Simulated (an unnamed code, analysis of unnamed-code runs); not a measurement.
**V_S in MgS (Fm-3m), charge +1**

Aim: the structure, spin and electronic states of V_S in MgS (Fm-3m) with charge +1. The model is a cell of 64 host atoms with 1 S taken out.

Main program and level: unnamed code; plane-wave PAW DFT, PBEsol; relaxation and single points of a defect supercell at fixed charge in a uniform background.

## 1. The starting structure

The cell holds 63 atoms: 32 Mg and 31 S. Cell: a = 10.364 Å, b = 10.364 Å, c = 10.364 Å, α = 90.0°, β = 90.0°, γ = 90.0°. It derives from MgS (space group Fm-3m). Nearest the centre at fractional (0.250, 0.500, 0.500): Mg28 at 2.59 Å, Mg27 at 2.59 Å, Mg12 at 2.59 Å, Mg19 at 2.59 Å, Mg25 at 2.59 Å, Mg56 at 2.59 Å, S31 at 3.66 Å, S14 at 3.66 Å. The cell carries charge +1.

Coordinates:

```xyz
63
Lattice="10.3638 0.0000 0.0000 0.0000 10.3638 0.0000 0.0000 0.0000 10.3638" Properties=species:S:1:pos:R:3 pbc="T T T"
Mg    0.0000    0.0000    0.0000
Mg    0.0000    2.5910    2.5910
Mg    2.5910    0.0000    2.5910
Mg    2.5910    2.5910    0.0000
S     0.0000    0.0000    2.5910
S     0.0000    2.5910    0.0000
S     2.5910    0.0000    0.0000
S     2.5910    2.5910    2.5910
Mg    0.0000    0.0000    5.1819
Mg    0.0000    2.5910    7.7729
Mg    2.5910    0.0000    7.7729
Mg    2.5910    2.5910    5.1819
S     0.0000    0.0000    7.7729
S     0.0000    2.5910    5.1819
S     2.5910    0.0000    5.1819
S     2.5910    2.5910    7.7729
Mg    0.0000    5.1819    0.0000
Mg    0.0000    7.7729    2.5910
Mg    2.5910    5.1819    2.5910
Mg    2.5910    7.7729    0.0000
S     0.0000    5.1819    2.5910
S     0.0000    7.7729    0.0000
S     2.5910    5.1819    0.0000
S     2.5910    7.7729    2.5910
Mg    0.0000    5.1819    5.1819
Mg    0.0000    7.7729    7.7729
Mg    2.5910    5.1819    7.7729
Mg    2.5910    7.7729    5.1819
S     0.0000    5.1819    7.7729
S     0.0000    7.7729    5.1819
S     2.5910    7.7729    7.7729
Mg    5.1819    0.0000    0.0000
Mg    5.1819    2.5910    2.5910
Mg    7.7729    0.0000    2.5910
Mg    7.7729    2.5910    0.0000
S     5.1819    0.0000    2.5910
S     5.1819    2.5910    0.0000
S     7.7729    0.0000    0.0000
S     7.7729    2.5910    2.5910
Mg    5.1819    0.0000    5.1819
Mg    5.1819    2.5910    7.7729
Mg    7.7729    0.0000    7.7729
Mg    7.7729    2.5910    5.1819
S     5.1819    0.0000    7.7729
S     5.1819    2.5910    5.1819
S     7.7729    0.0000    5.1819
S     7.7729    2.5910    7.7729
Mg    5.1819    5.1819    0.0000
Mg    5.1819    7.7729    2.5910
Mg    7.7729    5.1819    2.5910
Mg    7.7729    7.7729    0.0000
S     5.1819    5.1819    2.5910
S     5.1819    7.7729    0.0000
S     7.7729    5.1819    0.0000
S     7.7729    7.7729    2.5910
Mg    5.1819    5.1819    5.1819
Mg    5.1819    7.7729    7.7729
Mg    7.7729    5.1819    7.7729
Mg    7.7729    7.7729    5.1819
S     5.1819    5.1819    7.7729
S     5.1819    7.7729    5.1819
S     7.7729    5.1819    5.1819
S     7.7729    7.7729    7.7729
```

The host's dielectric constants go in as inputs: 5.53 for the electrons alone, 14.81 with the ions, from a response run on this crystal (DFPT, PBEsol) at that run's own cell.

The cell's shortest repeat is 10.4 Å.

The run is spin-polarised, with the moment locked to 1 μB.

## 2. Geometry, PBEsol

Each atom starts 0.05 Å or so off its site in a random direction: a symmetric start keeps its symmetry, and would miss off-centre moves and Jahn–Teller distortions. Forces are taken at the zone centre alone. The cell holds 1 electron fewer than the neutral one, with a uniform background that keeps it neutral on the whole. The electron count is odd, so at least one spin is unpaired; this run locks the moment at 1 μB.

File qp1_M1.relax_smeared/input.yaml:

```yaml
crystal:
  lattice:
    - [5.18190256, 0.0, 0.0]
    - [0.0, 5.18190256, 0.0]
    - [0.0, 0.0, 5.18190256]
  atoms:
    - { symbol: Mg, position: [0.0, 0.0, 0.0] }
    - { symbol: Mg, position: [0.0, 0.5, 0.5] }
    - { symbol: Mg, position: [0.5, 0.0, 0.5] }
    - { symbol: Mg, position: [0.5, 0.5, 0.0] }
    - { symbol: S, position: [0.0, 0.0, 0.5] }
    - { symbol: S, position: [0.0, 0.5, 0.0] }
    - { symbol: S, position: [0.5, 0.0, 0.0] }
    - { symbol: S, position: [0.5, 0.5, 0.5] }
  supercell: [2, 2, 2]
  defects: [{ vacancy: 30 }]
total_charge: 1
basis:
  ecutwfc: 420
  xc_grid: 2
hamiltonian:
  xc: pbesol
kpoints:
  mp_grid: { grid: [1, 1, 1] }
magnetization:
  spin_polarized: true
  initial_magnetization: 1
  spin_locking: { lock_magnetization: hard }
scf:
  occupations: { method: fermi_dirac, width: 0.01 }
  max_iter: 80
output:
  forces: true
  charged_corrections: { epsilon: 5.53, static_epsilon: 14.81 }
relax:
  f_tol: 0.01
  max_steps: 80
  random_displacement: { amplitude: 0.05, seed: 7 }
checkpoint:
  write: "../qp1_M1.relax_smeared.run"
  compress: false
  write_wavefunctions: true
  write_every: 100000
```

The run is started by

```console
dft run input.yaml --threads 4 --pin off --max-ram 7536MiB --backend cpu --events-out ev --progress --plain --runs-dir out
```

Numbers of over 12 decimals in the logs are rounded to 6 here.

Output:

```text
[... repeated set-up lines and file paths are left out, and long positions are rounded to six places ...]
Engine: dft, x86_64-unknown-linux-gnu
Pseudopotentials: kind: paw
Pseudopotential: Mg, paw, valence charge 10, recommended cutoff 420 eV (normal), Mg.paw
Pseudopotential: S, paw, valence charge 6, recommended cutoff 420 eV (normal), S.paw
Functional definition: PBEsol
  exchange = pbesol_x
  correlation = pbesol_c
Crystal: 63 atoms, lattice volume = 1113.160 Å³
Basis set: ecut = 420 eV, 21823 PW (Γ), exchange–correlation on 144×144×144 points (8 copies of the dense FFT grid, shifted against one another)
Bands: 316, of which v1, the nominal top of the filled ones, is band 253 counted from 1 (252 counted from 0)
Symmetry: 1 space group operations
k-points: 1
Non-local potential: Mg, projectors of the file, l = 0: 3, l = 1: 2, l = 2: 1
Non-local potential: S, projectors of the file, l = 0: 2, l = 1: 2, l = 2: 2
PAW form: soft (Blöchl's): semilocal exchange-correlation on the pseudo side does not see the compensation charge
PAW frozen core: Mg, regenerated for the run's functional, and the local potential with it (the file was generated under x = pbe(κ = 0.804, μ = 0.219515), c = pbe(β = 0.066725))
PAW frozen core: S, regenerated for the run's functional, and the local potential with it (the file was generated under x = pbe(κ = 0.804, μ = 0.219515), c = pbe(β = 0.066725))
PAW one-centre angular grid: Mg, 110 points (default); XC on 64 Gauss nodes
PAW one-centre angular grid: S, 110 points (default); XC on 64 Gauss nodes
Initial density: superposition of atomic densities (chi_scale 0.1, normalization cell, long waves kept (reshape's long-wave potential 0.18 eV rms))
Starting moments: Σ|m| = 1 μB on 63 of 63 sites
Initial wavefunctions: pseudopotential atomic-orbital guess
Functional: x = pbesol(κ = 0.804, μ = 0.123457), c = pbesol(β = 0.046)
iter 1 solved again at ethr=1.92e-3 eV; its pass at ethr=3.10e-3 eV (dr2=9.68e0 eV) is discarded
SCF iter   1: F=—  HF=-88715.572999 eV  |F-HF|=—  |Δ(HF+E_count)|=         —  Δρ=1.96e-2 (↑1.73e-2 ↓1.96e-2)  dr2=9.68e0  dr2_m=3.87e-2  M=1.000 μB ∫|m|=1.008 μB  β_m=0.30  ethr=1.92e-3  ⟨swp⟩=14.0  Hψ=6678  notcnv=0  defer=15
preconditioner: auto → Resta (q_TF=auto, 2.392 Å⁻¹)  ε∞=4.0  [insulator: Δε(μ)=1.264 eV  Ē_g=10.170 eV  σ=0.010 eV  W_gap=1.00  n_scr=250 (ndim 8)  ℏωp=17.6 eV  f_vac=0.000  D(μ)=0.00/eV (n_scr^D=0)  ε∞_Penn≈4.0]
spin=Collinear: Resta preconditioning applied to the charge; magnetization (m = ρ↑ − ρ↓) channel mixes plain (no charge-response kernel on spin).
SCF iter   2: F=—  HF=-88714.523488 eV  |F-HF|=—  |Δ(HF+E_count)|=    1.05e0  Δρ=1.37e-2 (↑1.21e-2 ↓1.37e-2)  dr2=4.85e0  dr2_m=2.15e-2  M=1.000 μB ∫|m|=1.014 μB  β_m=0.63  ethr=1.92e-3  ⟨swp⟩=5.0  Hψ=784  notcnv=0  defer=4
SCF iter   3: F=—  HF=-88714.376017 eV  |F-HF|=—  |Δ(HF+E_count)|=   1.47e-1  Δρ=1.76e-3 (↑1.68e-3 ↓1.76e-3)  dr2=1.09e-1  dr2_m=4.12e-4  M=1.000 μB ∫|m|=1.047 μB  β_m=0.74  ethr=9.60e-4  ⟨swp⟩=3.0  Hψ=1183  notcnv=0  defer=116
SCF iter   4: F=—  HF=-88714.421553 eV  |F-HF|=—  |Δ(HF+E_count)|=   4.55e-2  Δρ=3.22e-4 (↑2.95e-4 ↓3.22e-4)  dr2=2.52e-3  dr2_m=1.43e-5  M=1.000 μB ∫|m|=1.055 μB  β_m=0.87  ethr=2.16e-5  ⟨swp⟩=3.0  Hψ=716  notcnv=0  defer=116
SCF iter   5: F=—  HF=-88714.423018 eV  |F-HF|=—  |Δ(HF+E_count)|=   1.46e-3  Δρ=5.78e-5 (↑5.60e-5 ↓5.78e-5)  dr2=2.09e-4  dr2_m=1.82e-7  M=1.000 μB ∫|m|=1.053 μB  β_m=0.88  ethr=4.99e-7  ⟨swp⟩=2.0  Hψ=775  notcnv=0  defer=116
SCF iter   6: F=—  HF=-88714.423868 eV  |F-HF|=—  |Δ(HF+E_count)|=   8.51e-4  Δρ=1.39e-5 (↑1.37e-5 ↓1.39e-5)  dr2=1.05e-5  dr2_m=6.50e-9  M=1.000 μB ∫|m|=1.053 μB  β_m=0.94  ethr=4.15e-8  ⟨swp⟩=2.0  Hψ=820  notcnv=0  defer=116
SCF iter   7: F=-88714.423872 eV  HF=-88714.423872 eV  |F-HF|=2.55e-7  |Δ(HF+E_count)|=   3.95e-6  Δρ=3.48e-6 (↑3.35e-6 ↓3.48e-6)  dr2=8.26e-7  dr2_m=4.21e-10  M=1.000 μB ∫|m|=1.053 μB  ethr=4.95e-10  ⟨swp⟩=4.0  Hψ=1790  notcnv=0
SCF 1 converged in 7 iterations: F = -88714.423872 eV  dr2 = 8.26e-7
  greatest PAW one-centre occupation: 1.000 electrons in one spin orbital (limit 2), on the Mg atom at site 16 (counted from 0), in its partial waves of l = 0
relax step   1: F+E_penalty+E_count = -88714.42387191 eV  Δ(F+E_penalty+E_count) = +0.000e0 eV  max|allowed force component| = 7.390e-1 eV/Å  Δτ_max = 0.0000 Å  (7 SCF iters, dr2 threshold 2.50e-6 eV, accepted)
[... the SCF cycles and remarks between the steps are left out from here to the last step ...]
relax step   2: F+E_penalty+E_count = -88715.01884600 eV  Δ(F+E_penalty+E_count) = -5.950e-1 eV  max|allowed force component| = 2.584e-1 eV/Å  Δτ_max = 0.1524 Å  (5 SCF iters, dr2 threshold 3.41e-5 eV, accepted)
relax step   3: F+E_penalty+E_count = -88715.12884559 eV  Δ(F+E_penalty+E_count) = -1.100e-1 eV  max|allowed force component| = 1.183e-2 eV/Å  Δτ_max = 0.0603 Å  (5 SCF iters, dr2 threshold 4.17e-6 eV, accepted)
relax step   4: F+E_penalty+E_count = -88715.12884675 eV  Δ(F+E_penalty+E_count) = -1.166e-6 eV  max|allowed force component| = 1.178e-2 eV/Å  Δτ_max = 0.0000 Å  (4 SCF iters, accepted)
SCF iter   1: F=—  HF=-88715.128211 eV  |F-HF|=—  |Δ(HF+E_count)|=         —  Δρ=7.37e-5 (↑6.48e-5 ↓7.37e-5)  dr2=1.33e-4  dr2_m=4.55e-7  M=1.000 μB ∫|m|=1.058 μB  β_m=0.30  ethr=4.48e-7  ⟨swp⟩=6.0  Hψ=1497  notcnv=0  defer=119
SCF iter   2: F=—  HF=-88715.128212 eV  |F-HF|=—  |Δ(HF+E_count)|=   1.24e-6  Δρ=5.34e-5 (↑4.71e-5 ↓5.34e-5)  dr2=6.55e-5  dr2_m=2.27e-7  M=1.000 μB ∫|m|=1.058 μB  β_m=0.65  ethr=2.63e-8  ⟨swp⟩=1.0  Hψ=728  notcnv=0  defer=119
SCF iter   3: F=—  HF=-88715.128996 eV  |F-HF|=—  |Δ(HF+E_count)|=   7.83e-4  Δρ=4.38e-6 (↑4.30e-6 ↓4.38e-6)  dr2=5.85e-7  dr2_m=1.05e-9  M=1.000 μB ∫|m|=1.058 μB  β_m=0.74  ethr=1.30e-8  ⟨swp⟩=2.5  Hψ=955  notcnv=0  defer=119
SCF iter   4: F=-88715.128996 eV  HF=-88715.128996 eV  |F-HF|=1.12e-9  |Δ(HF+E_count)|=   2.92e-7  Δρ=1.24e-6 (↑1.19e-6 ↓1.24e-6)  dr2=6.81e-8  dr2_m=9.76e-11  M=1.000 μB ∫|m|=1.058 μB  ethr=1.98e-11  ⟨swp⟩=3.5  Hψ=1651  notcnv=0
SCF 5 converged in 4 iterations: F = -88715.128996 eV  dr2 = 6.81e-8
relax step   5: F+E_penalty+E_count = -88715.12899615 eV  Δ(F+E_penalty+E_count) = -1.494e-4 eV  max|allowed force component| = 5.293e-4 eV/Å  Δτ_max = 0.0029 Å  (4 SCF iters, accepted)
NSCF: frozen V_eff on 1 k-points
the band table was solved once a step of the walk had ended and its energy, with any forces and stress, was formed, with the checks that follow a solve (2624 applications of the Hamiltonian). They found nothing against the state; [...]
SCF converged after 4 iterations
Magnetization: 1.0000 μB (253.0000 up, 252.0000 down)
Absolute magnetization: 1.0576 μB (∫|ρ↑−ρ↓|, with the PAW one-centre terms)
Spin contamination: 0.0030 ħ² per cell (⟨S²⟩ above its minimum at these occupations)
Per-site moments (μB) at R_I (Å): [(0.000579283, 1.066872), (0.00143, 1.067069), (0.00372067, 1.065855), [... 60 left out ...]
Free energy (F): -88715.128996 eV
Harris-Foulkes:  -88715.128996 eV  (|F-HF|=1.12e-9)
Internal energy: -88715.128996 eV  (E = F + TS)
E sigma→0 (E₀):  -88715.128996 eV
Fermi energy:    7.945584 (↑ 8.322414, ↓ 7.310994) eV
--- Per-component energies (eV) ---
  E_band       = -10604.752572
  E_kinetic    = 5809.658389
  E_local      = -53625.645066  (includes V_loc(G=0)·N_el)
  E_nonlocal   = 3946.017411
  E_hartree    = 19124.388306
  E_xc         = -3939.341517
  E_vxc        = -3954.560887  (∫ρ·V_xc dr)
  E_paw        = -27118.575811  (= ΣΔE_a)
  E_vpaw       = -1028.997697  (= ΣTr[D̂ρ^β])
  E_aug_tail   = -0.000075  (compensation charges beyond the density's cutoff)
  E_ewald      = -32915.434653
  E_core_change = 3.804021  (= ΣΔE_core)
  E_smearing   = -0.000000  (= −TS)
  E_closure    = 0.000000  (closes the sum)
  E_deformation_potential = 13.454977  (in the stress; not in F)
  Σ components = -88715.128996   (vs F -88715.128996, Δ=0.00e0)
--- Forces (eV/Å), atoms counted from 1 ---
  atom   1  Mg    -0.00031145     0.00012551     0.00001802
  atom   2  Mg     0.00003769    -0.00008604     0.00008934
  [... 5 atoms left out ...]
  atom   8  S     -0.00003914    -0.00023484    -0.00032928
  [... 3 atoms left out ...]
  atom  12  Mg     0.00007682     0.00014907     0.00030898
  [... 1 atom left out ...]
  atom  14  S      0.00016809    -0.00023109     0.00013469
  [... 4 atoms left out ...]
  atom  19  Mg     0.00012419    -0.00011842    -0.00006207
  [... 4 atoms left out ...]
  atom  24  S      0.00003996     0.00002585    -0.00007690
  atom  25  Mg     0.00006078     0.00015059     0.00009846
  [... 1 atom left out ...]
  atom  27  Mg     0.00007848     0.00021280    -0.00052869
  atom  28  Mg     0.00016213    -0.00011466     0.00010478
  [... 2 atoms left out ...]
  atom  31  S     -0.00017202     0.00031443     0.00004128
  [... 24 atoms left out ...]
  atom  56  Mg    -0.00029208     0.00024089     0.00016592
  [... 7 atoms left out ...]
  max |Σ_I F_I| component: 1.24e-4 eV/Å
--- Charged-cell corrections in eV (Makov–Payne, q = +1.000 e, ε = 14.810) ---
  F (periodic)     = -88715.128996  (uncorrected; the corrections below are reported, never added to it)
  E_corr1          = +0.133092  (monopole, q²α_M/2εL)
  F Makov-Payne    = -88714.995904  (F + E_corr1; no measured alignment; for a localised charge, not one spread in a band: unchecked)
  no potential alignment in this run, which stands beside a crystal: run the host's input off dft write-host-input, and read the two finished runs by dft place-levels (neither reads a slab, a wire or a sheet, whose cell leaves a vacuum)
--- Band table (eV) ---
  k-point 0 ↑: bands = ["-68.0702", "-68.0702", "-68.0702", "-68.0702", [... 308 left out ...] "13.9697", "13.9815", "13.9815", "13.9816"]
  k-point 0 ↓: bands = ["-68.0643", "-68.0642", "-68.0642", "-68.0642", [... 308 left out ...] "13.9777", "13.9889", "13.9889", "13.9891"]
--- Relaxed structure (5 steps of the walk, 5 accepted, 0 SCFs on fresh bases) ---
  F+E_penalty+E_count = -88715.12899615 eV   max|allowed force component| = 5.293e-4 eV/Å
  atoms:
    - { symbol: Mg, position: [-2.4696719059644637e-5, -0.000604, -0.000118] }
    - { symbol: Mg, position: [4.50354207900755e-6, 0.249012, 0.249474] }
    [... 5 atoms left out ...]
    - { symbol: S, position: [0.250407, 0.252737, 0.253211] }
    [... 3 atoms left out ...]
    - { symbol: Mg, position: [0.250404, 0.240740, 0.499871] }
    [... 1 atom left out ...]
    - { symbol: S, position: [0.003724, 0.252734, 0.499874] }
    [... 4 atoms left out ...]
    - { symbol: Mg, position: [0.250401, 0.499413, 0.241231] }
    [... 4 atoms left out ...]
    - { symbol: S, position: [0.250409, 0.746085, 0.253210] }
    - { symbol: Mg, position: [-0.008259, 0.499407, 0.499884] }
    [... 1 atom left out ...]
    - { symbol: Mg, position: [0.250404, 0.499397, 0.758572] }
    - { symbol: Mg, position: [0.250404, 0.758075, 0.499884] }
    [... 2 atoms left out ...]
    - { symbol: S, position: [0.250415, 0.746068, 0.746558] }
    [... 24 atoms left out ...]
    - { symbol: Mg, position: [0.509079, 0.499402, 0.499878] }
    [... 7 atoms left out ...]
```

Elapsed: 30 s, on 4 threads of Intel Xeon 6975P-C (Granite Rapids), shared host; peak memory 2.2 GiB.

Step by step:

```
step  energy less that of the first step (eV)  largest force component (eV/Å)
   1                                   0.0000                          0.7390
   2                                  -0.5950                          0.2584
   3                                  -0.7050                          0.0118
   4                                  -0.7050                          0.0118
   5                                  -0.7051                          0.0005
```

The atoms that moved most (Å, from the sites as typed, ahead of the random displacement, the mean shift of all atoms taken out):

```
atom      dx      dy      dz  length
Mg27   0.000   0.000   0.090   0.090
Mg28   0.000   0.090   0.000   0.090
Mg56   0.090   0.000   0.000   0.090
Mg25  -0.090   0.000   0.000   0.090
Mg12   0.000  -0.090   0.000   0.090
Mg19   0.000   0.000  -0.090   0.090
 S16   0.000   0.034  -0.035   0.049
  S8   0.000   0.035   0.035   0.049
```

The largest force component ends at 0.0005 eV/Å, within the tolerance of 0.01 eV/Å. The energy fell by 0.71 eV, counted from the randomly displaced start.

The atoms nearest to the centre after the run:

```
atom  distance (Å)
Mg28         2.675
Mg25         2.677
Mg27         2.680
Mg19         2.682
Mg56         2.685
Mg12         2.687
 S30         3.608
 S31         3.610
 S29         3.612
 S24         3.612
 S21         3.613
 S61         3.614
 S14         3.617
 S60         3.618
 S16         3.619
 S52         3.619
```

[end of part 1 of 2]

[Logs are printed without paths, hosts, clocks, repeated set-up lines and the standing remarks that a program may print on its own settings, such as how far it seeks lower states.]

[Hosts, paths, dates, database ids (printed as entryN), source tags and the programs' standing remarks are cut or masked in the printed files.]

[A defect's name tells the site on which it was built; relaxed atoms can leave that site.]

[For some hosts the program warned that the k-mesh of the response run may be too coarse for force constants and the static dielectric constant; such warnings are not shown here.]
